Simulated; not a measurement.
# SiO2 (P3_121): Zr_Si, q = −1, part 2 of 2

Aim: the structure, spin and electronic states of Zr_Si in SiO2 (P3_121) with charge −1. The model is a cell of 72 host atoms with 1 Si taken out and 1 Zr put in.

Plane-wave PAW DFT, r2SCAN; relaxation and single points of a defect supercell at fixed charge in a uniform background.

So far: The starting structure; Relaxing the atoms, r2SCAN.

## (2) Relaxing the atoms, r2SCAN (continued)

Level of this step: plane-wave PAW DFT, r2SCAN; relaxation of all atoms of a defect supercell at fixed charge in a uniform background; PAW set soft_1.

Relaxation path:

```
step  energy less that of the first step (eV)  largest force component (eV/Å)
   1                                   0.0000                         20.5848
   2                                 -10.5973                          5.1236
   3                                 -13.2186                          1.8077
   4                                 -13.8698                          1.0762
   5                                 -14.1122                          0.6055
   6                                 -14.3147                          0.3718
   7                                 -14.4321                          0.3162
   8                                 -14.4667                          0.1151
   9                                 -14.4839                          0.0787
  10                                 -14.5041                          0.0713
  11                                 -14.4975                          0.1288
  12                                 -14.5069                          0.0257
  13                                 -14.5071                          0.0204
  14                                 -14.5071                          0.0068
```

Relaxation step 11 was tried and not accepted.

The atoms that moved most (Å, from the sites as typed, ahead of the random displacement, the mean shift of all atoms taken out):

```
atom      dx      dy      dz  length
 O16   0.078   0.266   0.621   0.680
  O4   0.191   0.198  -0.621   0.679
  O9   0.514  -0.167   0.090   0.548
 O14  -0.402   0.361  -0.090   0.548
 O34  -0.258   0.281   0.236   0.449
 O40   0.373  -0.082  -0.236   0.449
Si30  -0.237   0.188   0.045   0.306
Si38   0.281  -0.111  -0.045   0.305
```

The largest force component ends at 0.0068 eV/Å, within the tolerance of 0.02 eV/Å. The energy fell by 14.51 eV, counted from the randomly displaced start.

Neighbours of Zr10 at the end:

```
atom  distance (Å)
 O14         1.999
  O9         1.999
  O4         2.023
 O16         2.023
Si12         3.173
 Si2         3.173
Si38         3.297
Si30         3.298
 O45         3.314
 O32         3.314
```

## (3) Levels and charges at this geometry

The relaxed structure is kept and the sampling changed to a 2×2×2 shifted mesh. This run also reports how far each state near the gap is spread, and the spin density at the nuclei.

The sampling is now a 2×2×2 shifted mesh.

Input file qm1_M1.point/input.yaml:

```yaml
crystal:
  checkpoint: "../qm1_M1.relax.run"
  host: checkpoint
total_charge: -1
basis:
  ecutwfc: 500
  xc_grid: 2
hamiltonian:
  xc: r2scan
  pseudopotentials: { kind: paw, paw: { folder: soft_1 } }
kpoints:
  mp_grid: { grid: [2, 2, 2], shift: [0.5, 0.5, 0.5] }
magnetization:
  spin_polarized: true
  initial_magnetization: 1
  spin_locking: { lock_magnetization: hard }
scf:
  occupations: { method: fermi_dirac, width: 0.01 }
  max_iter: 80
output:
  forces: true
  eigenvalues: true
  charged_corrections:
    epsilon: [2.49, 2.49, 2.52]
    static_epsilon: [4.64, 4.64, 4.86]
    defect_position: [0.265514, 0.265514, 0.5]
  eigenstates: { localisation: true }
  populations: true
  efg: {}
  band_densities: [{ bands: [v1, v1] }, { bands: [c1, c1] }]
  write_density: true
  write_potential: true
  volumetric_format: npy
  elf: true
checkpoint:
  read: "../qm1_M1.relax.run"
  write: "../qm1_M1.point.run"
  compress: false
  write_wavefunctions: false
  write_every: 100000
```

Launch:

```console
$ dft run input.yaml --threads 4 --pin off --max-ram 15073MiB --backend cpu --events-out ev --progress --plain --runs-dir out
```

Numbers of over 12 decimals in the logs are rounded to 6 here.

Log:

```text
[...]
crystal.checkpoint: the structure is that of <dir>, a `relax` run, at its step 14: its result, under r2scan at a charge of -1 e; 72 atoms read, 0 with a starting moment; crystal.structure_sha256 for this input is
Zr: output.efg is read without spin–orbit coupling, which moves field gradients at and beside such atoms by some per cent and up to a factor of two; PAW files take it under magnetization.noncollinear and magnetization.spin_orbit
[...]
Crystal: 72 atoms, lattice volume = 908.797 Å³
Basis set: ecut = 500 eV, 23025 PW (Γ), exchange–correlation on 144×144×160 points (8 copies of the dense FFT grid, shifted against one another)
Bands: 269, of which v1, the nominal top of the filled ones, is band 197 counted from 1 (196 counted from 0)
Symmetry: 1 space group operations
[...]
k-points: 4 of 8 (time reversal used)
[...]
Stability of the state it starts from, as read at its close in the collinear treatment: not read, because the mixer in use, unlike msr1, does not test its closes by its own steps (another_mixer); its run was given moments
Starting moments: Σ|m| = 1 μB on 72 of 72 sites; this step starts from the density that it was given
[...]
SCF iter   9: F=-46270.131310 eV  HF=-46270.131310 eV  |F-HF|=4.34e-9  |Δ(HF+E_count)|=   4.52e-8  Δρ=8.69e-7 (↑8.69e-7 ↓8.22e-7)  dr2=1.97e-8  dr2_τ=3.58e-10  dr2_m=2.27e-10  M=1.000 μB ∫|m|=1.044 μB  ethr=2.50e-11  ⟨swp⟩=9.5  Hψ=12588  notcnv=0
SCF 1 converged in 9 iterations: F = -46270.131310 eV  dr2 = 1.97e-8
[...]
this state was not tested for a lower state beside it, because the mixer in use, unlike msr1, does not test its closes by its own steps (another_mixer; see scf.mixing.algorithm and scf.lower_state_search)
SCF converged after 9 iterations
Magnetization: 1.0000 μB (197.0000 up, 196.0000 down)
Absolute magnetization: 1.0514 μB (∫|ρ↑−ρ↓|, with the PAW one-centre terms)
[...]
Per-site moments (μB) at R_I (Å): [(1.905968761777815e-5, 0.663982), (-0.000119269, 0.652511), (0.000132782, 0.662181), [... 69 left out ...]
Free energy (F): -46270.131310 eV
[...]
Internal energy: -46270.131310 eV  (E = F + TS)
E sigma→0 (E₀):  -46270.131310 eV
Fermi energy:    8.667657 (↑ 8.739419, ↓ 5.893186) eV
[...]
--- Forces (eV/Å), atoms counted from 1 ---
  atom   1  Si     0.00057671     0.00261223    -0.00039412
  atom   2  Si    -0.03940501    -0.00713639    -0.01133976
  [... 1 atom left out ...]
  atom   4  O      0.03281110    -0.00516730     0.05201217
  [... 4 atoms left out ...]
  atom   9  O     -0.04460546    -0.00169616     0.02293373
  atom  10  Zr     0.01717305     0.02578242     0.00318781
  [... 1 atom left out ...]
  atom  12  Si     0.01447435    -0.03535087     0.01077105
  [... 1 atom left out ...]
  atom  14  O      0.02106653    -0.03738474    -0.02641974
  [... 1 atom left out ...]
  atom  16  O     -0.02292113     0.02444048    -0.05543680
  [... 15 atoms left out ...]
  atom  32  O     -0.00575063     0.01059850     0.00548847
  [... 5 atoms left out ...]
  atom  38  Si     0.01638540    -0.00763616    -0.02327369
  [... 6 atoms left out ...]
  atom  45  O      0.01141884     0.00087434    -0.00541207
  [... 27 atoms left out ...]
  max |Σ_I F_I| component: 7.04e-4 eV/Å
--- PAW observables at the nuclei: V_zz in 10²¹ V/m², potentials from the cell's mean, atoms counted from 1 ---
  [... 2 lines on atoms farther from the defect left out ...]
  atom   2  Si V_zz =    -2.733084   η = 0.1956   by run symmetry: allowed
            electrostatic potential = -1354.977410 V   contact ρ = 12845.987704 e/Å³   contact ρ_s (e/Å³): all electrons -0.019335, valence -0.018985
  [... 2 lines on atoms farther from the defect left out ...]
  atom   4  O  V_zz =    +4.771126   η = 0.3813   by run symmetry: allowed
[...]
atom   9  O  V_zz =    +4.598149   η = 0.3260   by run symmetry: allowed
[...]
atom  10  Zr V_zz =    +9.466533   η = 0.5506   by run symmetry: allowed
[...]
atom  12  Si V_zz =    -2.737355   η = 0.1948   by run symmetry: allowed
[...]
atom  14  O  V_zz =    +4.599656   η = 0.3254   by run symmetry: allowed
[...]
atom  16  O  V_zz =    +4.771213   η = 0.3820   by run symmetry: allowed
[...]
atom  32  O  V_zz =    +8.941228   η = 0.1650   by run symmetry: allowed
[...]
atom  38  Si V_zz =    -2.335569   η = 0.6908   by run symmetry: allowed
[...]
atom  45  O  V_zz =    +8.940143   η = 0.1651   by run symmetry: allowed
[...]
F Makov-Payne    = n/a  (the rows are of the electrons' constant alone; dft place-levels tells what screens the charge)
[...]
--- Band table (eV; the first three rows and the last of 8) ---
[...]
[... further k-points left out ...]
--- Löwdin populations: 72 sites ---
  site symbol       q [e]    m [muB]
     0     Si      2.2044     0.0008
     1     Si      2.2574     0.0032
  [... 1 atom left out ...]
     3      O      6.7856     0.0140
  [... 4 atoms left out ...]
     8      O      6.7829     0.0074
     9     Zr     10.7258     0.8592
  [... 1 atom left out ...]
    11     Si      2.2575     0.0032
  [... 1 atom left out ...]
    13      O      6.7829     0.0074
  [... 1 atom left out ...]
    15      O      6.7856     0.0141
  [... 15 atoms left out ...]
    31      O      6.7958     0.0028
  [... 5 atoms left out ...]
    37     Si      2.2543     0.0087
  [... 6 atoms left out ...]
    44      O      6.7958     0.0028
  [... 27 atoms left out ...]
  spilling = 0.013206 (of n_electrons = 393.000000)
--- Band densities, each state counted as filled ---
  window                                       electrons  max residual (eV)  cut levels
  bands: [v1, v1]                    1.000000 + 1.000000             3.8e-4           0
  bands: [c1, c1]                    1.000000 + 1.000000             4.7e-4           0
```

Run time: 5.1 min. Hardware: 4 threads of Arm Neoverse V1, shared host; peak memory 6.3 GiB.

Under r2SCAN at a 2×2×2 shifted mesh the largest force component on this structure is 0.06 eV/Å.

States next to the filling edge at the first k-point, on the run's own zero (eigenstates.tsv). The participation number counts the atoms that a state is spread over, of 72; bands count from 0.

```
spin  band  energy (eV)  occupation  participation  largest share on  share
down   190        2.246        1.00           21.2                O9   0.11
down   191        2.429        1.00            9.9                O4   0.18
down   192        2.480        1.00           12.0                O4   0.18
down   193        2.543        1.00            7.8                O9   0.22
down   194        2.586        1.00            5.3                O4   0.30
down   195        2.596        1.00            6.2                O9   0.30
down   196        9.587        0.00           51.9              Zr10   0.07
down   197       10.067        0.00           10.3              Zr10   0.29
down   198       10.206        0.00            2.4              Zr10   0.63
down   199       10.318        0.00           24.2              Zr10   0.16
down   200       10.476        0.00           46.2              Zr10   0.07
  up   191        2.395        1.00           10.1               O16   0.19
  up   192        2.461        1.00           11.2                O4   0.20
  up   193        2.514        1.00            7.4                O9   0.25
  up   194        2.547        1.00            6.4               O14   0.27
  up   195        2.565        1.00            6.5                O9   0.31
  up   196        8.169        1.00            2.6              Zr10   0.60
  up   197        9.669        0.00           61.2              Zr10   0.04
  up   198        9.938        0.00            2.3              Zr10   0.65
  up   199       10.152        0.00            5.9              Zr10   0.39
  up   200       10.376        0.00           28.5              Zr10   0.14
  up   201       10.402        0.00            5.9              Zr10   0.40
```

Under r2SCAN at the first k-point of a 2×2×2 shifted mesh, the highest filled state is spin up, spread over 3 of 72 atoms, and the lowest empty one, 1.42 eV above it, is spin down, spread over 52 of 72 atoms.

Löwdin populations of the atoms near the centre, and their excess over far atoms of the same element, which can also hold differences between inequivalent host sites (the log counts sites from 0):

```
atom  distance from the centre (Å)  electrons  excess
Zr10                          0.10     10.726       -
 O16                          1.98      6.786  -0.010
  O4                          1.99      6.786  -0.010
  O9                          2.05      6.783  -0.012
 O14                          2.05      6.783  -0.012
Si12                          3.12      2.257   0.050
 Si2                          3.13      2.257   0.050
 O32                          3.26      6.796   0.000
```

The largest moments in the atoms' spheres: Zr10 0.25, O16 0.01, O4 0.01, O14 0.01, O9 0.01, O32 0.00 μB.

Contact couplings A = (2/3) μ0 ge μB gN μN ρs / (2S h), for each element's most abundant magnetic isotope:

```
atom  isotope  distance from the centre (Å)  contact spin density (e/Å³)  A (MHz)
Zr10     91Zr                          0.10                         5.21   -321.9
 O14      17O                          2.05                        0.186    -16.7
  O9      17O                          2.05                        0.185    -16.6
 O32      17O                          3.26                        0.153    -13.8
 O45      17O                          3.27                        0.152    -13.7
Si30     29Si                          3.33                       0.0818    -10.8
Si38     29Si                          3.33                       0.0816    -10.7
 O16      17O                          1.98                        0.104     -9.4
  O4      17O                          1.99                        0.104     -9.3
 O63      17O                          4.29                       0.0995     -8.9
```

Spin density in the ac plane at fractional y = 0.266, through the centre, with atoms of Si and O and Zr within 0.45 Å of it.

Ten even steps from '0' (-0.01 e/Å³) to '9' (0.13 e/Å³), each cell a mean:
```
0000000000000000000000000000
0000000000000000000000000000
0000000000000000000000000000
0000000000000000000000000000
0000000000000000000000000000
0000000000000000000000000000
0000000000000000000000000000
0000000000000000000000000000
0000000000000000000000000000
0000001321000000000000000000
0000003883000000000000000000
0000002574100000000000000000
0000002795100000000000000011
0000002673100000000000000001
0000000110000000000000000000
0000010000000000000000000000
0000021000000000000000000000
0000000000000000000000000000
0000000000000000000000000000
0000000000000000000000000000
0000000000000000000000000000
0000000000000000000000000000
0000000000000000000000000000
0000000000000000000000000000
```
Columns run along a (9.8 Å), rows up along c (10.8 Å). Atoms in or near the plane, at fractional coordinates: Si at (0.27, 0.00), Si at (0.01, 0.31), O at (0.16, 0.33), O at (0.47, 0.45), Zr at (0.28, 0.50), Si at (0.00, 0.83), O at (0.14, 0.90), O at (0.43, 0.93), Si at (0.77, 0.00), Si at (0.52, 0.33), O at (0.95, 0.44), Si at (0.78, 0.49), Si at (0.50, 0.83), O at (0.93, 0.95).

Electrostatic potential energy in the ac plane at fractional y = 0.266, through the centre, with atoms of Si and O and Zr within 0.45 Å of it. With pseudopotentials it is smooth inside the atoms' cores, unlike the true potential.

Ten even steps from '0' (-33 eV) to '9' (11 eV), each cell a mean:
```
9999741212422799998412122004
6786224346200477875454462003
1243016888733322552378887532
3115579999985110267899999740
1037999999986100379999999841
4468999999998644689999999875
8899999999999865799999999998
9999999999999998999999999999
9999999889999999999999999999
9999986567899999999988888999
9999851002689999999853237899
9998720000476689998621304778
7998730000551028998622403102
5888863114750016888752235000
4468646778886333467447788532
1125102899998411047568999862
2115314999997410048899999851
1247889999998754578999999874
7789999999999977899999999988
9999999999999999999999999999
9999999999999999999999999999
9999987778899999999876688999
9999863114799999998621147999
9999841431689999997315316679
```
Columns run along a (9.8 Å; values clipped at the 3rd and 97th percentile), rows up along c (10.8 Å). Atoms in or near the plane, at fractional coordinates: Si at (0.27, 0.00), Si at (0.01, 0.31), O at (0.16, 0.33), O at (0.47, 0.45), Zr at (0.28, 0.50), Si at (0.00, 0.83), O at (0.14, 0.90), O at (0.43, 0.93), Si at (0.77, 0.00), Si at (0.52, 0.33), O at (0.95, 0.44), Si at (0.78, 0.49), Si at (0.50, 0.83), O at (0.93, 0.95).

ELF of down spins in the ac plane at fractional y = 0.266, through the centre, with atoms of Si and O and Zr within 0.45 Å of it. It is the smooth field of the valence electrons, not physical close to the nuclei.

Ten even steps from '_' (0.01) to '@' (0.83), each cell a mean:
```
**..::**%%%%++::::##@@@@@@@@++....++####++::::%%@@%%%%@@
**::**@@@@@@@@++::%%@@##%%@@**::++%%@@@@@@==::%%@@####@@
----%%@@%%@@@@++..++%%@@@@@@++::##@@@@@@@@++..==%%@@@@%%
::::**@@@@@@%%--__..++####==....==##%%@@%%==__..--++++--
--::::==++==::________....::--==--::--====..______......
****==..______..::..____::**%%@@##==..______________::==
****==..__..==**##++..__::##@@@@@@**::______________::++
====::____--**%%@@%%--__..**@@@@%%++..______________..--
....______::==**##**--____::++++==..______..::..________
____________..::--::____________________....::::..______
::________++%%%%%%##::..==++--..______..::::::....::----
##--____::@@@@==++%%--++@@@@@@**::____....::::..++%%@@@@
@@++____..**%%**####--%%%%##@@%%--__..----::::==@@@@%%@@
@@==..--==--==****--==%%%%**@@%%--::++%%%%##::++@@%%++%%
%%--==##@@@@##==..__--##@@@@@@**::++%%@@@@%%==::**%%@@@@
--..**@@%%%%@@%%==__..--++++--....**%%@@@@%%==__::++##**
::..==%%@@@@@@@@++______..::--==----++##%%**::____......
**==::==##%%%%++::______..==%%@@##==....::..______..--++
%%##--....::..__________::**%%@@%%++..____________..==##
##**--__________....____..++%%%%##==______....____..==**
++==..______..::==--..____::==++--______..::--..____..--
__________..::--++==::________________..::----::________
__________....::--::....::..________............::--==::
==____..::::..::::::**##%%##--____..::::..--::==%%@@@@%%
```
Columns run along a (9.8 Å), rows up along c (10.8 Å). Atoms in or near the plane, at fractional coordinates: Si at (0.27, 0.00), Si at (0.01, 0.31), O at (0.16, 0.33), O at (0.47, 0.45), Zr at (0.28, 0.50), Si at (0.00, 0.83), O at (0.14, 0.90), O at (0.43, 0.93), Si at (0.77, 0.00), Si at (0.52, 0.33), O at (0.95, 0.44), Si at (0.78, 0.49), Si at (0.50, 0.83), O at (0.93, 0.95).

From the caveats of place-levels on the r2SCAN run of this state at a 2×2×2 shifted mesh, each cut to its opening words:

- charge −1 (1 μB): its alignment with the host at atomic sites is doubtful: the mean over the far sites moves by -0.0647 eV from their farther parts to their nearer, more than [...]
- charge −1 (1 μB): flagged: stability check not made

## (4) Results

```yaml
charge: −1
total_moment: 1.00 μB, locked in the input
energy_gained_in_the_first_finished_relaxation_of_this_state_as_set_up: 14.51 eV, from the randomly displaced start
largest_displacement_from_the_ideal_sites: 0.68 Å
neighbours_of_zr10: O 2.00, O 2.00, O 2.02, O 2.02, Si 3.17, Si 3.17 Å
move_of_zr10_off_its_site: 0.11 Å
highest_filled_state_at_the_first_k_point: spin up, spread over 3 of 72 atoms
lowest_empty_state_at_the_first_k_point: 1.42 eV above it, spin down, spread over 52 of 72 atoms
largest_contact_hyperfine_coupling: -322 MHz (91Zr, Zr10)
```

**Reading.** At charge −1 the cell relaxes by 14.51 eV from its start (a figure that depends in part on that start) in its first finished relaxation; after the last one (r2SCAN) atoms stand up to 0.68 Å from the ideal sites; at the first k-point the highest filled state is spread over 3 of 72 atoms and the lowest empty one lies 1.42 eV above it. place-levels (r2SCAN) holds charge −1 at 1 μB, and puts (0/−1) at 6.87 eV above the valence top, with a gap of 6.60 eV. The energy fell by 14.507 eV from the randomly displaced start; against the sites as typed, O16 ends farthest off, by 0.68 Å, once the mean shift is taken out. Against a neutral run at the same places, place-levels reads the difference in charge as narrow (0.89 Å where it is widest against the cell, wide from 1.48 Å); the carrier so read can be that of either run. What this leaves open: r2SCAN makes the gap too small and tends to spread out bound carriers.

[Logs are printed without paths, hosts, clocks, repeated set-up lines and the standing remarks that a program may print on its own settings, such as how far it seeks lower states.]

[Hosts, paths, dates, database ids (printed as entryN), source tags and the programs' standing remarks are cut or masked in the printed files.]

[A defect's name tells the site on which it was built; relaxed atoms can leave that site.]

[For some hosts the program warned that the k-mesh of the response run may be too coarse for force constants and the static dielectric constant; such warnings are not shown here.]
